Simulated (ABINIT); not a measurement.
## PbO (Massicot): a self-consistent loop beyond G0W0, cycle by cycle

Aim: iterate the self-energy on PbO (Massicot) and follow the gap from cycle to cycle.

Method: LDA and many-body steps on it, plane waves, in ABINIT 10.8.3.

**What was measured.**

- Gap 2.5 eV: literature experimental band gap; bulk crystal (literature value for beta-PbO) (quoted in “X-ray spectroscopic study of amorphous and polycrystalline PbO films, α-PbO, and β-PbO for direct conversion imaging”, 2017, pmc:5640621).

## Step 1: Set-up

Symmetry: Pbcm, No. 57, orthorhombic system. The conventional cell has a = 5.893 Å, b = 5.490 Å, c = 4.753 Å, α = 90.00°, β = 90.00°, γ = 90.00°. Nearest to Pb lie 4 O at 2.22 to 2.48 Å. Nearest to O lie 4 Pb at 2.22 to 2.48 Å. Farther neighbours and most contacts between anions are not listed.

The cell and positions come from the Crystallography Open Database and are kept as given unless a step says otherwise. Spin-orbit coupling is left out unless a step names it.

## Step 2: Empty states on the mesh, 2×2×2 mesh, 171 bands

This step: ABINIT 10.8.3; DFT, LDA, plane waves, norm-conserving pseudopotentials.

The sums over transitions need many empty states on a uniform mesh; this step solves for them.

File run.abi:

```
acell 3*1.0 Angstrom
rprim 
  5.893100000000 0.000000000000 0.000000000000
  0.000000000000 5.490400000000 0.000000000000
  0.000000000000 0.000000000000 4.752800000000
ntypat 2
znucl 82 8
natom 8
typat 1 1 1 1 2 2 2 2
xred 
  0.229700000000 0.988400000000 0.250000000000
  0.770300000000 0.011600000000 0.750000000000
  0.229700000000 0.511600000000 0.750000000000
  0.770300000000 0.488400000000 0.250000000000
  0.865300000000 0.091700000000 0.250000000000
  0.134700000000 0.908300000000 0.750000000000
  0.865300000000 0.408300000000 0.750000000000
  0.134700000000 0.591700000000 0.250000000000
pp_dirpath "pseudos"
pseudos "Pb.upf, O.upf"
ecut 42
ngkpt 2 2 2
nshiftk 1
shiftk 0 0 0
kptopt 1
chksymbreak 0
iscf -2
irdden 1
istwfk *1
nband 171
nbdbuf 14
tolwfr 1e-09
nstep 60
prtvol 0
indata_prefix "in"
outdata_prefix "out"
tmpdata_prefix "tmp"
```

On the command line:

```
OMP_NUM_THREADS=2 mpirun -n 8 abinit run.abi > log
```

Numbers of over 12 decimals in the logs are rounded to 6 here.

Output:

```text
.Version 10.8.3 of ABINIT. v10.8.2 released Aug 2026.

 Symmetries : space group Pb c m (# 57); Bravais oP (primitive ortho.)
[... echo of the input left out ...]
== DATASET  1 ==================================================================
-   mpi_nproc: 8, omp_nthreads: 2 (-1 if OMP is not activated)

--- !DatasetInfo
iteration_state: {dtset: 1, }
dimensions: {natom: 8, nkpt: 8, mband: 171, nsppol: 1, nspinor: 1, nspden: 1, mpw: 13562, }
cutoff_energies: {ecut:  42.0, pawecutdg:  -1.0, }
[...]
1.61879    1.62990    1.63638    1.64047    1.64148    1.64207    1.66753    1.67345
   1.67851    1.69125    1.69237    1.69273    1.70650    1.72768    1.73802    1.74044
   1.74974    1.75320    1.75897
 prteigrs : prtvol=0 or 1, do not print more k-points.

== END DATASET(S) ==============================================================
================================================================================

 -outvars: echo values of variables after computation  --------
            nband         171
             nkpt           8
          spgroup          57
 [... the other variables as echoed above ...]

 Calculation completed.
```

Wall time 62 s (8 MPI ranks of Arm Neoverse V2, shared host); peak memory 0.94 GiB.

This step gave:

```yaml
gap: 2.475 eV
k_of_the_valence_top: 0.5, 0, 0
k_of_the_conduction_bottom: 0.5, 0.5, 0.5
least_direct_gap: 2.745 eV
k_points_computed: 8
lowest_point_of_the_top_converged_band_above_the_valence_top: 37.61 eV
```

On this mesh the gap is 2.475 eV.

The density comes from a self-consistent run that is not shown.

## Step 3: Screening, 2×2×2 mesh, 157 bands, screening to 106.1 eV

The RPA dielectric matrix is built and inverted for each q.

This step: RPA screening on LDA, plane waves, norm-conserving pseudopotentials.

Edit run.abi of step 2 so:

```diff
@@ -26,10 +26,11 @@
 chksymbreak 0
-iscf -2
-irdden 1
 istwfk *1
-nband 171
-nbdbuf 14
-tolwfr 1e-09
-nstep 60
-prtvol 0
+occopt 1
+irdwfk 1
+optdriver 3
+nband 157
+ecuteps 3.9
+inclvkb 2
+awtr 1
+symchi 1
 indata_prefix "in"
```

On the command line:

```
OMP_NUM_THREADS=1 mpirun -n 16 abinit run.abi > log
```

Output:

```text
.Version 10.8.3 of ABINIT. v10.8.2 released Aug 2026.

 Symmetries : space group Pb c m (# 57); Bravais oP (primitive ortho.)
[... echo of the input left out ...]
== DATASET  1 ==================================================================
-   mpi_nproc: 16, omp_nthreads: 1 (-1 if OMP is not activated)

--- !DatasetInfo
iteration_state: {dtset: 1, }
dimensions: {natom: 8, nkpt: 8, mband: 157, nsppol: 1, nspinor: 1, nspden: 1, mpw: 13562, }
cutoff_energies: {ecut:  42.0, pawecutdg:  -1.0, }
electrons: {nelect:   1.12000000E+02, charge:   0.00000000E+00, occopt:   1.00000000E+00, tsmear:   1.00000000E-02, }

 SCREENING: Calculation of the susceptibility and dielectric matrices

 Based on a program developped by R.W. Godby, V. Olevano, G. Onida, and L. Reining.
 Incorporated in ABINIT by V. Olevano, G.-M. Rignanese, and M. Torrent.
.Using double precision arithmetic ; gwpc =  8

[... cell and pseudopotentials left out ...]
--------------------------------------------------------------------------------

 ==== K-mesh for the wavefunctions ====
 Number of points in the irreducible wedge :     8
[... list of points left out ...]
 Together with  8 symmetry operations and time-reversal symmetry
 yields     8 points in the full Brillouin Zone.

 ==== Q-mesh for the screening function ====
 Number of points in the irreducible wedge :     8
[... list of points left out ...]
 Together with  8 symmetry operations and time-reversal symmetry
 yields     8 points in the full Brillouin Zone.

 setmesh: FFT mesh size selected  =    45x   40x   36
          total number of points  =        64800

 vcoul_init : cutoff-mode = AUXILIARY_FUNCTION
 q-points for optical limit:   1
     1)      0.000010    0.000020    0.000030

- screening: taking advantage of time-reversal symmetry
- Maximum band index for partially occupied states nbvw = 56
- Remaining bands to be divided among processors   nbcw = 101
- Number of bands treated by each node ~6

 Number of electrons calculated from density =  112.0000; Expected =  112.0000
 average of density, n =  0.107926
 r_s =    1.3030
 omega_plasma =   31.6897 [eV]

 calculating chi0 at frequencies [eV] :
  1    0.000000E+00    0.000000E+00
  2    0.000000E+00    3.168966E+01

--------------------------------------------------------------------------------
  q-point number  1        q = ( 0.000000, 0.000000, 0.000000) [r.l.u.]
--------------------------------------------------------------------------------
[... chi0 elements left out ...]
 For q-point:  0.000010 0.000020 0.000030
  dielectric constant =   6.2130
  dielectric constant without local fields =   6.9698

  Average fulfillment of the sum rule on Im[epsilon] for q-point    1 :     45.08  [%]
[... wings left out ...]
  q-point number  2        q = ( 0.500000, 0.000000, 0.000000) [r.l.u.]
--------------------------------------------------------------------------------
[... chi0 elements left out ...]
  Average fulfillment of the sum rule on Im[epsilon] for q-point    2 :     53.94  [%]

 [... 6 further q-points ...]
```

Wall time 70 s (16 MPI ranks); peak memory 12 GiB; 19 min of CPU time.

Numbers from this step:

```yaml
eps_infinity_with_local_fields_on_this_mesh_along_the_program_s_q_direction: 6.213
the_same_without_local_fields: 6.970
plasma_frequency: 31.69 eV
plane_waves_in_the_screening_matrix: 375
```

Local fields lower ε∞ by 11 %. On a Γ-centred mesh this coarse the value itself is usually too large, while a short band sum pulls it down.

## Step 4: G0W0

The self-energy is evaluated for the states that the input lists, and the levels follow from it, in one-shot runs by the linearised quasiparticle equation.

This step: G0W0 on LDA, plane waves, norm-conserving pseudopotentials.

Edit run.abi of step 3 so:

```diff
@@ -29,8 +29,19 @@
 irdwfk 1
-optdriver 3
+optdriver 4
 nband 157
+gwcalctyp 0
+ecutsigx 42
+symsigma 1
+nkptgw 3
+kptgw 
+  0.5000000000 0.0000000000 0.0000000000
+  0.5000000000 0.5000000000 0.5000000000
+  0.0000000000 0.0000000000 0.0000000000
+bdgw 
+  55 58
+  53 60
+  55 58
 ecuteps 3.9
-inclvkb 2
-awtr 1
-symchi 1
+irdscr 1
+ppmodel 1
 indata_prefix "in"
```

Output:

```text
.Version 10.8.3 of ABINIT. v10.8.2 released Aug 2026.

 Symmetries : space group Pb c m (# 57); Bravais oP (primitive ortho.)
[... echo of the input left out ...]
== DATASET  1 ==================================================================
-   mpi_nproc: 16, omp_nthreads: 1 (-1 if OMP is not activated)

--- !DatasetInfo
iteration_state: {dtset: 1, }
dimensions: {natom: 8, nkpt: 8, mband: 157, nsppol: 1, nspinor: 1, nspden: 1, mpw: 13562, }
cutoff_energies: {ecut:  42.0, pawecutdg:  -1.0, }
electrons: {nelect:   1.12000000E+02, charge:   0.00000000E+00, occopt:   1.00000000E+00, tsmear:   1.00000000E-02, }

 SIGMA: Calculation of the GW corrections

 Based on a program developped by R.W. Godby, V. Olevano, G. Onida, and L. Reining.
 Incorporated in ABINIT by V. Olevano, G.-M. Rignanese, and M. Torrent.
.Using double precision arithmetic ; gwpc =  8

[... cell and pseudopotentials left out ...]
--------------------------------------------------------------------------------

 ==== K-mesh for the wavefunctions ====
 Number of points in the irreducible wedge :     8
[... list of points left out ...]
 Together with  8 symmetry operations and time-reversal symmetry
 yields     8 points in the full Brillouin Zone.

 ==== Q-mesh for screening function ====
 Number of points in the irreducible wedge :     8
[... list of points left out ...]
 Together with  8 symmetry operations and time-reversal symmetry
 yields     8 points in the full Brillouin Zone.

 vcoul_init : cutoff-mode = AUXILIARY_FUNCTION
 q-points for optical limit:   1
     1)      0.000010    0.000020    0.000030
 setmesh: FFT mesh size selected  =    72x   64x   54
          total number of points  =       248832

 Number of electrons calculated from density =  112.0000; Expected =  112.0000
 average of density, n =  0.107926
 r_s =    1.3030
 omega_plasma =   31.6897 [eV]

 === KS Band Gaps ===
  >>>> For spin  1
   Minimum direct gap =   2.7454 [eV], located at k-point      :   0.5000  0.0000  0.0000
   Fundamental gap    =   2.4756 [eV], Top of valence bands at :   0.5000  0.0000  0.0000
                                       Bottom of conduction at :   0.5000  0.5000  0.5000
 SIGMA fundamental parameters:
 PLASMON POLE MODEL  1
 number of plane-waves for SigmaX                13465
 number of plane-waves for SigmaC and W            375
 number of plane-waves for wavefunctions         13465
 number of bands                                   157
 number of independent spin polarizations            1
 number of spinorial components                      1
 number of k-points in IBZ                           8
 number of q-points in IBZ                           8
 number of symmetry operations                       8
 number of k-points in BZ                            8
 number of q-points in BZ                            8
 number of frequencies for dSigma/dE                 9
 frequency step for dSigma/dE [eV]                0.25
 number of omega for Sigma on real axis              0
 max omega for Sigma on real axis  [eV]           0.00
 zcut for avoiding poles [eV]                     0.10

 EPSILON^-1 parameters (SCR file):
 dimension of the eps^-1 matrix on file            375
 dimension of the eps^-1 matrix used               375
 number of plane-waves for wavefunctions         13465
 number of bands                                   157
 number of q-points in IBZ                           8
 number of frequencies                               2
 number of real frequencies                          1
 number of imag frequencies                          1

 matrix elements of self-energy operator (all in [eV])

 Perturbative Calculation

--- !SelfEnergy_ee
iteration_state: {dtset: 1, }
kpoint     : [   0.500,    0.000,    0.000, ]
spin       : 1
KS_gap     :    2.745
QP_gap     :    3.633
Delta_QP_KS:    0.887
data: !SigmaeeData |
     Band     E0 <VxcDFT>   SigX SigC(E0)      Z dSigC/dE  Sig(E)    E-E0       E
       55   5.874 -17.196 -20.787   3.841   0.782  -0.279 -17.000   0.196   6.070
       56   6.356 -18.299 -21.946   4.025   0.779  -0.284 -18.004   0.295   6.651
       57   9.102 -12.265  -8.058  -2.793   0.836  -0.197 -11.083   1.182  10.283
       58   9.523 -12.813  -9.003  -2.521   0.823  -0.215 -11.752   1.062  10.585

--- !SelfEnergy_ee
iteration_state: {dtset: 1, }
kpoint     : [   0.500,    0.500,    0.500, ]
spin       : 1
KS_gap     :    3.010
QP_gap     :    3.933
Delta_QP_KS:    0.923
data: !SigmaeeData |
     Band     E0 <VxcDFT>   SigX SigC(E0)      Z dSigC/dE  Sig(E)    E-E0       E
       53   5.821 -16.870 -20.213   3.605   0.787  -0.270 -16.664   0.207   6.028
       54   5.821 -16.870 -20.213   3.605   0.787  -0.270 -16.664   0.207   6.028
[...]
--- !SelfEnergy_ee
iteration_state: {dtset: 1, }
kpoint     : [   0.000,    0.000,    0.000, ]
spin       : 1
KS_gap     :    3.357
QP_gap     :    4.128
Delta_QP_KS:    0.771
data: !SigmaeeData |
     Band     E0 <VxcDFT>   SigX SigC(E0)      Z dSigC/dE  Sig(E)    E-E0       E
[...]
56   6.345 -18.118 -21.309   3.605   0.784  -0.275 -17.793   0.324   6.670
       57   9.702 -12.959  -9.021  -2.607   0.823  -0.216 -11.864   1.095  10.797
       58  10.229 -14.765 -10.797  -2.405   0.815  -0.226 -13.490   1.275  11.504

== END DATASET(S) ==============================================================
================================================================================

 -outvars: echo values of variables after computation  --------
           etotal      0.0000000000E+00
            nband         157
             nkpt           8
          spgroup          57
 [... the other variables as echoed above ...]

 Calculation completed.
```

Elapsed: 13 s, on 16 MPI ranks; peak memory 5.4 GiB.

Numbers from this step:

| Property | Result |
| --- | --- |
| G0W0 gap on the points computed | 3.291 eV |
| starting gap on the mesh | 2.475 eV |
| k of the valence top | 0, 0, 0 |
| k of the conduction bottom | 0.5, 0.5, 0.5 |
| Z at the valence top | 0.784 |
| Z at the conduction bottom | 0.824 |
| least direct G0W0 gap on the computed points | 3.632 eV |

The gap on the mesh goes from 2.48 eV to 3.29 eV, a correction of +0.82 eV.

## Step 5: evGW0, cycle 1

This step: evGW0 on LDA, plane waves, norm-conserving pseudopotentials.

Edit run.abi of step 4 so:

```diff
@@ -31,14 +31,24 @@
 nband 157
-gwcalctyp 0
+gwcalctyp 10
 ecutsigx 42
 symsigma 1
-nkptgw 3
+nkptgw 8
 kptgw 
+  0.0000000000 0.0000000000 0.0000000000
   0.5000000000 0.0000000000 0.0000000000
+  0.0000000000 0.5000000000 0.0000000000
+  0.5000000000 0.5000000000 0.0000000000
+  0.0000000000 0.0000000000 0.5000000000
+  0.5000000000 0.0000000000 0.5000000000
+  0.0000000000 0.5000000000 0.5000000000
   0.5000000000 0.5000000000 0.5000000000
-  0.0000000000 0.0000000000 0.0000000000
 bdgw 
-  55 58
-  53 60
-  55 58
+  41 64
+  41 64
+  41 64
+  41 64
+  41 64
+  41 64
+  41 64
+  41 64
 ecuteps 3.9
```

Output:

```text
.Version 10.8.3 of ABINIT. v10.8.2 released Aug 2026.

 Symmetries : space group Pb c m (# 57); Bravais oP (primitive ortho.)
[... echo of the input left out ...]
== DATASET  1 ==================================================================
-   mpi_nproc: 16, omp_nthreads: 1 (-1 if OMP is not activated)

--- !DatasetInfo
iteration_state: {dtset: 1, }
dimensions: {natom: 8, nkpt: 8, mband: 157, nsppol: 1, nspinor: 1, nspden: 1, mpw: 13562, }
cutoff_energies: {ecut:  42.0, pawecutdg:  -1.0, }
electrons: {nelect:   1.12000000E+02, charge:   0.00000000E+00, occopt:   1.00000000E+00, tsmear:   1.00000000E-02, }

 SIGMA: Calculation of the GW corrections

 Based on a program developped by R.W. Godby, V. Olevano, G. Onida, and L. Reining.
 Incorporated in ABINIT by V. Olevano, G.-M. Rignanese, and M. Torrent.
.Using double precision arithmetic ; gwpc =  8

[... cell and pseudopotentials left out ...]
--------------------------------------------------------------------------------

 ==== K-mesh for the wavefunctions ====
 Number of points in the irreducible wedge :     8
[... list of points left out ...]
 Together with  8 symmetry operations and time-reversal symmetry
 yields     8 points in the full Brillouin Zone.

 ==== Q-mesh for screening function ====
 Number of points in the irreducible wedge :     8
[... list of points left out ...]
 Together with  8 symmetry operations and time-reversal symmetry
 yields     8 points in the full Brillouin Zone.

 vcoul_init : cutoff-mode = AUXILIARY_FUNCTION
 q-points for optical limit:   1
     1)      0.000010    0.000020    0.000030
 setmesh: FFT mesh size selected  =    72x   64x   54
          total number of points  =       248832

 Number of electrons calculated from density =  112.0000; Expected =  112.0000
[...]
spin       : 1
KS_gap     :    4.148
QP_gap     :    5.171
Delta_QP_KS:    1.023
data: !SigmaeeData |
     Band     E_DFT   <VxcDFT>   E(N-1)  <Hhartree>   SigX  SigC[E(N-1)]    Z     dSigC/dE  Sig[E(N)]  DeltaE  E(N)_pert E(N)_diago
[...]
--- !SelfEnergy_ee
iteration_state: {dtset: 1, }
kpoint     : [   0.500,    0.500,    0.500, ]
spin       : 1
KS_gap     :    3.010
QP_gap     :    3.933
Delta_QP_KS:    0.923
data: !SigmaeeData |
     Band     E_DFT   <VxcDFT>   E(N-1)  <Hhartree>   SigX  SigC[E(N-1)]    Z     dSigC/dE  Sig[E(N)]  DeltaE  E(N)_pert E(N)_diago
[...]
63    13.261   -13.025    13.261    26.286    -7.559    -3.599     0.828    -0.208   -11.479     1.546    14.807    15.129
       64    13.261   -13.025    13.261    26.286    -7.559    -3.599     0.828    -0.208   -11.479     1.546    14.807    15.129

 New Fermi energy :        3.116685E-01 Ha ,    8.480931E+00 eV

 === QP Band Gaps ===
  >>>> For spin  1
   Minimum direct gap =   3.7813 [eV], located at k-point      :   0.5000  0.0000  0.0000
   Fundamental gap    =   3.4437 [eV], Top of valence bands at :   0.0000  0.0000  0.0000
                                       Bottom of conduction at :   0.5000  0.5000  0.5000

 writing QP data on file : out_QPS

 Convergence of QP corrections
 >>>>> For spin  1 <<<<<
.  kptgw no:  1; Maximum DeltaE = (   0.000   0.000) for band index: 24
.  kptgw no:  2; Maximum DeltaE = (  -0.107   0.003) for band index: 22
.  kptgw no:  3; Maximum DeltaE = (  -0.127  -0.003) for band index: 20
[...]
.  kptgw no:  7; Maximum DeltaE = (   0.109   0.000) for band index: 24
.  kptgw no:  8; Maximum DeltaE = (   0.032   0.000) for band index: 23

== END DATASET(S) ==============================================================
================================================================================

 -outvars: echo values of variables after computation  --------
           etotal      0.0000000000E+00
            nband         157
             nkpt           8
          spgroup          57
 [... the other variables as echoed above ...]

 Calculation completed.
```

The job ended after 2 min (16 MPI ranks; peak memory 18 GiB; 33 min of CPU time).

Numbers from this step:

```
quasiparticle gap on the mesh                         : 3.444 eV
gap of the density functional on the mesh             : 2.475 eV
k of the valence top                                  : 0, 0, 0
k of the conduction bottom                            : 0.5, 0.5, 0.5
Z at the valence top                                  : 0.784
Z at the conduction bottom                            : 0.824
least direct quasiparticle gap on the computed points : 3.782 eV
```

Against G0W0 in ABINIT (2×2×2 mesh, 157 bands, screening to 106.1 eV, Godby-Needs plasmon pole), the gap moves by +0.153 eV. This first cycle still uses the starting levels; it takes the full correction, at all points of the mesh, and its linearised value is 3.291 eV.

## Step 6: evGW0, cycle 2

The corrected levels of the last cycle go back in.

Edit run.abi of step 5 so:

```diff
@@ -56,2 +56,3 @@
 ppmodel 1
+irdqps 1
 indata_prefix "in"
```

Output:

```text
.Version 10.8.3 of ABINIT. v10.8.2 released Aug 2026.

 Symmetries : space group Pb c m (# 57); Bravais oP (primitive ortho.)
[... echo of the input left out ...]
== DATASET  1 ==================================================================
-   mpi_nproc: 16, omp_nthreads: 1 (-1 if OMP is not activated)

--- !DatasetInfo
iteration_state: {dtset: 1, }
dimensions: {natom: 8, nkpt: 8, mband: 157, nsppol: 1, nspinor: 1, nspden: 1, mpw: 13562, }
cutoff_energies: {ecut:  42.0, pawecutdg:  -1.0, }
[...]
.  kptgw no:  3; Maximum DeltaE = (   0.053   0.002) for band index: 22
[...]
.  kptgw no:  7; Maximum DeltaE = (   0.061  -0.001) for band index: 21
.  kptgw no:  8; Maximum DeltaE = (   0.038   0.001) for band index: 21

== END DATASET(S) ==============================================================
================================================================================

 -outvars: echo values of variables after computation  --------
           etotal      0.0000000000E+00
            nband         157
             nkpt           8
          spgroup          57
 [... the other variables as echoed above ...]

 Calculation completed.
```

It took 2 min on 16 MPI ranks; peak memory 18 GiB; 32 min of CPU time.

Numbers from this step:

```
quasiparticle gap on the mesh                         : 3.342 eV
gap of the density functional on the mesh             : 2.475 eV
k of the valence top                                  : 0, 0, 0
k of the conduction bottom                            : 0.5, 0.5, 0.5
least direct quasiparticle gap on the computed points : 3.693 eV
```

Against the cycle before, the gap moves by −0.102 eV.

(Part 1 of 3 ends here.)

[Paths, hosts, dates, memory and timing lines, banners, echoed tables and standing remarks are left out of the program output.]

[Logs are printed without paths, hosts, clocks, repeated set-up lines and the standing remarks that a program may print on its own settings, such as how far it seeks lower states.]

[Runs of the session that timed out or met a known fault of the program may be left out.]

[Hosts, paths, dates, database ids (printed as entryN), source tags and the programs' standing remarks are cut or masked in the printed files.]

[G0W0 gaps are taken among the corrected bands and points alone; a level outside them can change the order at an edge.]

[Where the unnamed code stands beside ABINIT at settings called matched, ABINIT's density can come from a denser mesh and the files from another edition; pairs whose starting gaps differed by over 0.03 eV were left out, so agreement reads better than it is.]
